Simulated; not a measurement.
# GaN (P6_3mc): V_Ga, q = −2, part 2 of 2

Wanted: the geometry of V_Ga at charge −2 in GaN (P6_3mc), and the states that it brings. We take a cell of 72 host atoms with 1 Ga taken out.

Plane-wave PAW DFT, r2SCAN and HSE06; relaxation and single points of a defect supercell at fixed charge in a uniform background.

So far: Set-up; Geometry, r2SCAN.

### Step 3. Single point on the relaxed structure

Level of this step: plane-wave PAW DFT, r2SCAN; single point of a supercell at fixed charge in a uniform background; PAW set soft_1.

Defect states can disperse in a cell of this size, so the energy is taken again at a 2×2×2 shifted mesh, on the relaxed structure. This run also reports how far each state near the gap is spread, and the spin density at the nuclei.

The sampling is now a 2×2×2 shifted mesh.

File qm2_M1.semi/input.yaml:

```yaml
crystal:
  checkpoint: "../qm2_M1.relax.run"
  host: checkpoint
total_charge: -2
basis:
  ecutwfc: 500
  xc_grid: 2
hamiltonian:
  xc: r2scan
  pseudopotentials: { kind: paw, paw: { folder: soft_1 } }
kpoints:
  mp_grid: { grid: [2, 2, 2], shift: [0.5, 0.5, 0.5] }
magnetization:
  spin_polarized: true
  initial_magnetization: 1
  spin_locking: { lock_magnetization: hard }
scf:
  occupations: { method: fermi_dirac, width: 0.01 }
  max_iter: 80
output:
  forces: true
  charged_corrections:
    epsilon: [5.83, 5.83, 6.02]
    static_epsilon: [10.1, 10.1, 11.19]
    defect_position: [0.444444, 0.555556, 0.499553]
  eigenvalues: true
  eigenstates: { localisation: true }
  efg: {}
checkpoint:
  read: "../qm2_M1.relax.run"
  write: "../qm2_M1.semi.run"
  compress: false
  write_wavefunctions: false
  write_every: 100000
```

Run with:

```console
$ dft run input.yaml --threads 32 --pin off --max-ram 84787MiB --backend cuda --events-out ev --progress --plain --runs-dir out --max-vram 78GiB
```

Numbers of over 12 decimals in the logs are rounded to 6 here.

The log of the run:

```text
[...]
crystal.checkpoint: the structure is that of <dir>, a `relax` run, at its step 7: its result, under r2scan at a charge of -2 e; 71 atoms read, 0 with a starting moment; crystal.structure_sha256 for this input is
[...]
Crystal: 71 atoms, lattice volume = 818.845 Å³
Basis set: ecut = 500 eV, 20899 PW (Γ), exchange–correlation on 144×144×160 points (8 copies of the dense FFT grid, shifted against one another)
Bands: 390, of which v1, the nominal top of the filled ones, is band 319 counted from 1 (318 counted from 0)
Symmetry: 1 space group operations
[...]
k-points: 4 of 8 (time reversal used)
[...]
Stability of the state it starts from, as read at its close in the collinear treatment: not read, because the mixer in use, unlike msr1, does not test its closes by its own steps (another_mixer); its run was given moments
Starting moments: Σ|m| = 1 μB on 71 of 71 sites; this step starts from the density that it was given
[...]
SCF iter   6: F=—  HF=-146532.567584 eV  |Δ(HF+E_count)|=   8.26e-4  Δρ=2.98e-4 (↑2.35e-4 ↓2.98e-4)  dr2=1.25e-3  dr2_τ=1.17e-5  dr2_m=5.16e-5  M=1.000 μB ∫|m|=1.217 μB  Hψ=5175  κ⁻¹=4.8e-4(r=5)
[...]
SCF iter  15: F=—  HF=-146532.568396 eV  |Δ(HF+E_count)|=   4.83e-8  Δρ=3.42e-6 (↑1.43e-6 ↓3.42e-6)  dr2=1.59e-7  dr2_τ=3.13e-9  dr2_m=2.10e-8  M=1.000 μB ∫|m|=1.216 μB  Hψ=5008  κ⁻¹=2.6e-5(r=8)
[...]
SCF iter  17: F=-146532.568396 eV  HF=-146532.568396 eV  |Δ(HF+E_count)|=   3.38e-9  Δρ=6.98e-7 (↑5.33e-7 ↓6.98e-7)  dr2=8.20e-9  dr2_τ=8.23e-11  dr2_m=3.35e-10  M=1.000 μB ∫|m|=1.216 μB  Hψ=6872
SCF 1 converged in 17 iterations: F = -146532.568396 eV  dr2 = 8.20e-9
[...]
this state was not tested for a lower state beside it, because the mixer in use, unlike msr1, does not test its closes by its own steps (another_mixer; see scf.mixing.algorithm and scf.lower_state_search)
SCF converged after 17 iterations
Magnetization: 1.0000 μB (319.0000 up, 318.0000 down)
Absolute magnetization: 1.2166 μB (∫|ρ↑−ρ↓|, with the PAW one-centre terms)
[...]
Per-site moments (μB) at R_I (Å): [(-1.7436974697485243e-5, 0.800131), (0.000794272, 0.768371), (0.000321027, 0.799768), [... 6 left out ...]
Free energy (F): -146532.568396 eV
[...]
Internal energy: -146532.561651 eV  (E = F + TS)
E sigma→0 (E₀):  -146532.565023 eV
Entropy (-TS):   -0.006745 eV (-0.095 meV/atom)
Fermi energy:    10.128234 (↑ 11.043550, ↓ 10.128234) eV
[...]
--- Forces (eV/Å), atoms counted from 1 ---
  atom   1  Ga     0.04356742     0.01223950     0.01715706
  atom   2  Ga     0.14005410    -0.07883927     0.07653949
  [... 4 atoms left out ...]
  [... 65 more lines of this table ...]
  max |Σ_I F_I| component: 6.39e-3 eV/Å
--- PAW observables at the nuclei: V_zz in 10²¹ V/m², potentials from the cell's mean, atoms counted from 1 ---
  [...]
F Makov-Payne    = n/a  (the rows are of the electrons' constant alone; dft place-levels tells what screens the charge)
[...]
--- Band table (eV; the first three rows and the last of 8) ---
[...]
```

It took 8.6 s on 1 × NVIDIA GB200 with 32 threads of Arm Neoverse V2, shared host; peak memory 2.5 GiB; 2 min of CPU time.

The column dr2 measures how far the density is from self-consistency, as an energy; F and HF (Harris–Foulkes) agree once it is small.

Under r2SCAN at a 2×2×2 shifted mesh the largest force component on this structure is 0.33 eV/Å, so it isn't at rest in these settings.

States next to the filling edge at the first k-point, on the run's own zero (eigenstates.tsv). The participation number counts the atoms that a state is spread over, of 71; bands count from 0.

| spin | band | energy (eV) | occupation | participation | largest share on | share |
| --- | --- | --- | --- | --- | --- | --- |
| down | 312 | 8.576 | 1.00 | 39.8 | N11 | 0.06 |
| down | 313 | 8.708 | 1.00 | 44.5 | N11 | 0.05 |
| down | 314 | 8.795 | 1.00 | 43.1 | N19 | 0.05 |
| down | 315 | 9.115 | 1.00 | 9.6 | N39 | 0.18 |
| down | 316 | 9.562 | 1.00 | 6.1 | N11 | 0.29 |
| down | 317 | 9.890 | 1.00 | 5.3 | N39 | 0.37 |
| down | 318 | 10.219 | 0.00 | 3.9 | N34 | 0.47 |
| down | 319 | 13.039 | 0.00 | 66.8 | N24 | 0.02 |
| down | 320 | 13.774 | 0.00 | 58.7 | N31 | 0.03 |
| down | 321 | 13.905 | 0.00 | 59.3 | N35 | 0.03 |
| down | 322 | 14.086 | 0.00 | 61.7 | Ga48 | 0.03 |
| up | 313 | 8.563 | 1.00 | 35.0 | N34 | 0.08 |
| up | 314 | 8.700 | 1.00 | 43.6 | N11 | 0.05 |
| up | 315 | 8.768 | 1.00 | 33.7 | N42 | 0.08 |
| up | 316 | 9.064 | 1.00 | 7.3 | N11 | 0.26 |
| up | 317 | 9.317 | 1.00 | 7.7 | N11 | 0.22 |
| up | 318 | 9.684 | 1.00 | 3.2 | N39 | 0.55 |
| up | 319 | 13.019 | 0.00 | 67.0 | N54 | 0.02 |
| up | 320 | 13.757 | 0.00 | 58.9 | N31 | 0.03 |
| up | 321 | 13.881 | 0.00 | 59.4 | N35 | 0.03 |
| up | 322 | 14.079 | 0.00 | 61.2 | Ga48 | 0.03 |
| up | 323 | 14.100 | 0.00 | 61.2 | Ga22 | 0.03 |

The largest moments in the atoms' spheres: N34 0.33, N11 0.16, N42 0.15, N58 0.05, N27 0.05, N50 0.03 μB.

Isotropic hyperfine couplings from the contact spin densities (Fermi contact term with core polarisation, no dipolar part), the largest:

| atom | isotope | distance from the centre (Å) | contact spin density (e/Å³) | A (MHz) |
| --- | --- | --- | --- | --- |
| Ga57 | 69Ga | 3.15 | -0.560 | -89.2 |
| Ga26 | 69Ga | 3.16 | -0.559 | -89.2 |
| Ga33 | 69Ga | 3.16 | -0.450 | -71.8 |
| Ga10 | 69Ga | 3.14 | -0.367 | -58.5 |
| Ga41 | 69Ga | 3.14 | -0.366 | -58.3 |
| Ga2 | 69Ga | 3.15 | -0.348 | -55.5 |
| Ga65 | 69Ga | 3.14 | -0.347 | -55.3 |
| Ga9 | 69Ga | 3.14 | -0.253 | -40.3 |
| Ga40 | 69Ga | 3.14 | -0.251 | -40.1 |
| N34 | 14N | 2.13 | 0.567 | 27.1 |

### Step 4. Relaxation, HSE06

A change of functional changes the forces, most of all where a carrier localises, so the structure is relaxed again under HSE06.

The sampling is now one point at (¼, ¼, ¼).

File qm2_M1.hrelax/input.yaml:

```yaml
crystal:
  checkpoint: "../qm2_M1.relax.run"
  host: checkpoint
total_charge: -2
basis:
  ecutwfc: 420
  xc_grid: 2
hamiltonian:
  xc: hse06
  pseudopotentials: { kind: paw, paw: { folder: soft_1 } }
kpoints:
  mp_grid: { grid: [1, 1, 1], shift: [0.25, 0.25, 0.25] }
magnetization:
  spin_polarized: true
  initial_magnetization: 1
  spin_locking: { lock_magnetization: hard }
scf:
  occupations: { method: fixed }
  max_iter: 80
output:
  forces: true
  charged_corrections:
    epsilon: [5.83, 5.83, 6.02]
    static_epsilon: [10.1, 10.1, 11.19]
    defect_position: [0.444444, 0.555556, 0.499553]
relax:
  f_tol: 0.03
  max_steps: 40
  escape_saddle: false
checkpoint:
  write: "../qm2_M1.hrelax.run"
  compress: false
  write_wavefunctions: true
  write_every: 100000
```

The log of the run:

```text
[...]
Warning: kpoints.mp_grid.shift: disabling space-group detection — at a shift other than 0 and half a step a hybrid functional's run that is held to the crystal's symmetry can end above its lowest state, and by default nothing tells of it, so the full k-mesh [...]
[...]
exact exchange: scf.exx.singularity resolves to wigner_seitz, which cuts the screened interaction at the faces of the exchange supercell's Wigner-Seitz cell, so that each pair interacts once, at the shortest of its separations (the periodic images that this [...]
[...]
davidson cushion auto → on  (no smearing: the cushion is to keep the highest requested band from converging to the state above it; pin scf.eigensolver.cushion to override)
[...]
Crystal: 71 atoms, lattice volume = 818.845 Å³
Basis set: ecut = 420 eV, 15995 PW (Γ), exchange–correlation on 128×128×144 points (8 copies of the dense FFT grid, shifted against one another)
[...]
Free energy (F): -146253.501762 eV
[...]
Internal energy: -146253.501762 eV  (E = F + TS)
E sigma→0 (E₀):  -146253.501762 eV
Fermi energy:    9.329972 (↑ 9.207958, ↓ 9.329972) eV
[...]
--- Forces (eV/Å), atoms counted from 1 ---
  atom   1  Ga    -0.00016195     0.00374798     0.00022437
  atom   2  Ga     0.00215727     0.00934186    -0.00247582
  [... 4 atoms left out ...]
  [... 65 more lines of this table ...]
  max |Σ_I F_I| component: 5.95e-5 eV/Å
[...]
--- Band table (eV) ---
[...]
guard bands above this table: 36 of the run's 390 bands. The solve was not asked for them (output.publish_guard_bands: true or output.eigenvalues: true publishes all)
--- Relaxed structure (5 steps of the walk, 5 accepted, 0 SCFs on fresh bases) ---
  F+E_penalty+E_count = -146253.50176221 eV   max|allowed force component| = 1.181e-2 eV/Å
  atoms:
    - { symbol: Ga, position: [0.221207, 0.111657, 0.250541], spin: 0.0 }
    - { symbol: Ga, position: [0.112969, 0.228764, 0.499257], spin: 0.0 }
    [... 4 atoms left out ...]
  [... 65 more lines of this table ...]
[key lines of the parts left out:]
Magnetization: 1.0000 μB (319.0000 up, 318.0000 down)
```

Run time: 46 s. Hardware: 1 × NVIDIA GB200 with 32 threads; peak memory 2.8 GiB; 3.5 min of CPU time.

The steps of the relaxation:

| step | energy less that of the first step (eV) | largest force component (eV/Å) |
| --- | --- | --- |
| 1 | 0.0000 | 0.4625 |
| 2 | -0.0249 | 0.3079 |
| 3 | -0.0346 | 0.1117 |
| 4 | -0.0370 | 0.0119 |
| 5 | -0.0370 | 0.0118 |

The atoms that moved most (Å):

| atom | dx | dy | dz | length |
| --- | --- | --- | --- | --- |
| Ga33 | -0.007 | 0.004 | -0.034 | 0.035 |
| N34 | 0.027 | -0.015 | -0.011 | 0.033 |
| Ga26 | -0.004 | -0.030 | 0.012 | 0.032 |
| Ga57 | 0.024 | 0.019 | 0.012 | 0.032 |
| N39 | 0.005 | -0.004 | 0.014 | 0.015 |
| Ga10 | 0.009 | -0.007 | -0.008 | 0.014 |
| N42 | 0.003 | -0.013 | 0.003 | 0.014 |
| N11 | 0.013 | 0.003 | 0.004 | 0.014 |

The largest force component ends at 0.0118 eV/Å, within the tolerance of 0.03 eV/Å. The energy fell by 0.04 eV.

Neighbours of the ideal centre at the end:

| atom | distance (Å) |
| --- | --- |
| N42 | 2.082 |
| N11 | 2.087 |
| N39 | 2.115 |
| N34 | 2.161 |
| Ga44 | 3.124 |
| Ga13 | 3.127 |
| Ga41 | 3.128 |
| Ga10 | 3.132 |
| Ga40 | 3.132 |
| Ga9 | 3.135 |
| Ga65 | 3.138 |
| Ga2 | 3.143 |
| Ga36 | 3.153 |
| Ga57 | 3.178 |
| Ga26 | 3.182 |
| Ga33 | 3.187 |

### Step 5. Levels and charges at this geometry

This run also reports how far each state near the gap is spread, and the spin density at the nuclei.

File qm2_M1.hyb/input.yaml:

```yaml
crystal:
  checkpoint: "../qm2_M1.hrelax.run"
  host: checkpoint
total_charge: -2
basis:
  ecutwfc: 420
  xc_grid: 2
hamiltonian:
  xc: hse06
  pseudopotentials: { kind: paw, paw: { folder: soft_1 } }
kpoints:
  mp_grid: { grid: [1, 1, 1], shift: [0.25, 0.25, 0.25] }
magnetization:
  spin_polarized: true
  initial_magnetization: 1
  spin_locking: { lock_magnetization: hard }
scf:
  occupations: { method: fermi_dirac, width: 0.01 }
  max_iter: 80
output:
  forces: true
  charged_corrections:
    epsilon: [5.83, 5.83, 6.02]
    static_epsilon: [10.1, 10.1, 11.19]
    defect_position: [0.444444, 0.555556, 0.499553]
  eigenvalues: true
  eigenstates: { localisation: true }
  efg: {}
checkpoint:
  read: "../qm2_M1.hrelax.run"
  write: "../qm2_M1.hyb.run"
  compress: false
  write_wavefunctions: false
  write_every: 100000
```

The log of the run:

```text
[...]
Warning: checkpoint.read: spin seed differs: saved <digest>, current <digest>; [...]
Warning: checkpoint.read: where the exact-exchange loop starts from the saved orbitals it accepts no state on its first cycle, because this run fills its levels by another recipe than the state's run did (scf.occupations, or the total moment that [...]
[...]
Crystal: 71 atoms, lattice volume = 818.845 Å³
Basis set: ecut = 420 eV, 15995 PW (Γ), exchange–correlation on 128×128×144 points (8 copies of the dense FFT grid, shifted against one another)
Bands: 390, of which v1, the nominal top of the filled ones, is band 319 counted from 1 (318 counted from 0)
Symmetry: 1 space group operations
k-points: 1
[...]
SCF 1 converged in 6 iterations: F = -146253.501762 eV  dr2 = 8.68e-8
[...]
hybrid outer 1: dexx = +8.150e-9 eV, tail = 2.43e-7 eV
[...]
SCF 2 converged in 6 iterations: F = -146253.501762 eV  dr2 = 2.85e-10
  Residual-converged pass: ⟨swp⟩=3.0  Hψ=1869  notcnv=0  max |occ|·‖R‖ = 1.6e-7 eV (tolerance 2.7e-7 eV)  dr2=2.15e-10  dr2_m=4.26e-11  dr2_onsite=2.07e-11  max |Δocc| = 0.0e0
[...]
Magnetization: 1.0000 μB (319.0000 up, 318.0000 down)
Absolute magnetization: 1.2007 μB (∫|ρ↑−ρ↓|, with the PAW one-centre terms)
[...]
Per-site moments (μB) at R_I (Å): [(-1.9775422517536826e-5, 0.799190), (-8.651135766540939e-5, 0.765310), (0.0003902, 0.796395), [... 6 left out ...]
Free energy (F): -146253.501762 eV
Frozen-core exchange: fock
[...]
Internal energy: -146253.501762 eV  (E = F + TS)
E sigma→0 (E₀):  -146253.501762 eV
Fermi energy:    9.994935 (↑ 11.264481, ↓ 9.994935) eV
[...]
--- Forces (eV/Å), atoms counted from 1 ---
  atom   1  Ga    -0.00015557     0.00375371     0.00022931
  atom   2  Ga     0.00216018     0.00934107    -0.00246920
  [... 4 atoms left out ...]
  [... 65 more lines of this table ...]
  max |Σ_I F_I| component: 5.56e-5 eV/Å
[...]
--- Band table (eV) ---
[...]
```

The job ended after 17 s (1 × NVIDIA GB200 with 32 threads; peak memory 2.8 GiB; 3 min of CPU time).

Under HSE06 at one point at (¼, ¼, ¼), the highest filled state is spin down, spread over 6 of 71 atoms, and the lowest empty one, 1.33 eV above it, is spin down, spread over 2 of 71 atoms.

The largest moments in the atoms' spheres: N34 0.58, N58 0.05, N27 0.05, N11 0.04, N42 0.04, N39 0.01 μB.

Isotropic hyperfine couplings from the contact spin densities (Fermi contact term with core polarisation, no dipolar part), the largest:

| atom | isotope | distance from the centre (Å) | contact spin density (e/Å³) | A (MHz) |
| --- | --- | --- | --- | --- |
| Ga57 | 69Ga | 3.18 | -0.756 | -120.6 |
| Ga26 | 69Ga | 3.18 | -0.753 | -120.0 |
| Ga33 | 69Ga | 3.19 | -0.608 | -96.9 |
| N34 | 14N | 2.16 | 0.755 | 36.1 |
| Ga10 | 69Ga | 3.13 | -0.199 | -31.8 |

From the caveats of place-levels on the HSE06 run of this state at one point at (¼, ¼, ¼), each cut to its opening words:

- charge −2 (1 μB): how wide its charge is, is not read beside other atoms or cores, and a band state would take no correction
- charge −2 (1 μB): its alignment with the host at atomic sites is doubtful: the mean over the far sites moves by +0.0717 eV from their farther parts to their nearer, more than [...]
- charge −2 (1 μB): flagged: stability check not made

### Step 6. What came out

| Item | Value |
| --- | --- |
| charge | −2 |
| total moment | 1.00 μB, locked in the input |
| energy gained in the first finished relaxation of this state as set up | 2.62 eV, from the randomly displaced start |
| largest displacement from the ideal sites (HSE06) | 0.23 Å, counted against the far atoms |
| atoms nearest to the centre (HSE06) | N 2.08, N 2.09, N 2.12, N 2.16, Ga 3.12, Ga 3.13, Ga 3.13, Ga 3.13, Ga 3.13, Ga 3.14, Ga 3.14, Ga 3.14, Ga 3.15, Ga 3.18 Å |
| correction by place-levels, image charge and alignment (HSE06) | 1.48 eV |
| states at the filling edge (r2SCAN, 2×2×2 shifted mesh) | filled in part |
| largest moment in an atom's sphere (r2SCAN, 2×2×2 shifted mesh) | 0.33 μB on N34, 2.1 Å from the centre |
| highest filled state at the first k-point (HSE06, one point at (¼, ¼, ¼)) | spin down, spread over 6 of 71 atoms |
| lowest empty state at the first k-point (HSE06, one point at (¼, ¼, ¼)) | 1.33 eV above it, spin down, spread over 2 of 71 atoms |
| largest moment in an atom's sphere (HSE06, one point at (¼, ¼, ¼)) | 0.58 μB on N34, 2.2 Å from the centre |
| largest contact hyperfine coupling (HSE06, one point at (¼, ¼, ¼)) | -121 MHz (69Ga, Ga57) |

At charge −2 the cell relaxes by 2.62 eV from its start (a figure that depends in part on that start) in its first finished relaxation; after the last one (HSE06) atoms stand up to 0.23 Å from the ideal sites; at the first k-point (HSE06, one point at (¼, ¼, ¼)) the highest filled state is spread over 6 of 71 atoms and the lowest empty one lies 1.33 eV above it. place-levels (HSE06) holds charge −2 at 1 μB, and puts (−1/−2) at 1.84 eV and (−2/−3) at 2.39 eV above the valence top, with a gap of 3.20 eV. The energy fell by 2.617 eV from the randomly displaced start; against the sites as typed, N34 ends farthest off, by 0.19 Å, once the mean shift is taken out. Under r2SCAN at a 2×2×2 shifted mesh the largest force component on this structure is 0.33 eV/Å, so it isn't at rest in these settings. Under r2SCAN at a 2×2×2 shifted mesh, some levels at the filling edge are filled in part, under a smearing of 0.01 eV. Under HSE06, first to last step the energy falls by 0.037 eV; the largest move, 0.035 Å, is that of Ga33. What this leaves open (HSE06 results): one k-point off the zone centre stands for the whole zone.

[Logs are printed without paths, hosts, clocks, repeated set-up lines and the standing remarks that a program may print on its own settings, such as how far it seeks lower states.]

[Hosts, paths, dates, database ids (printed as entryN), source tags and the programs' standing remarks are cut or masked in the printed files.]

[A defect's name tells the site on which it was built; relaxed atoms can leave that site.]

[For some hosts the program warned that the k-mesh of the response run may be too coarse for force constants and the static dielectric constant; such warnings are not shown here.]
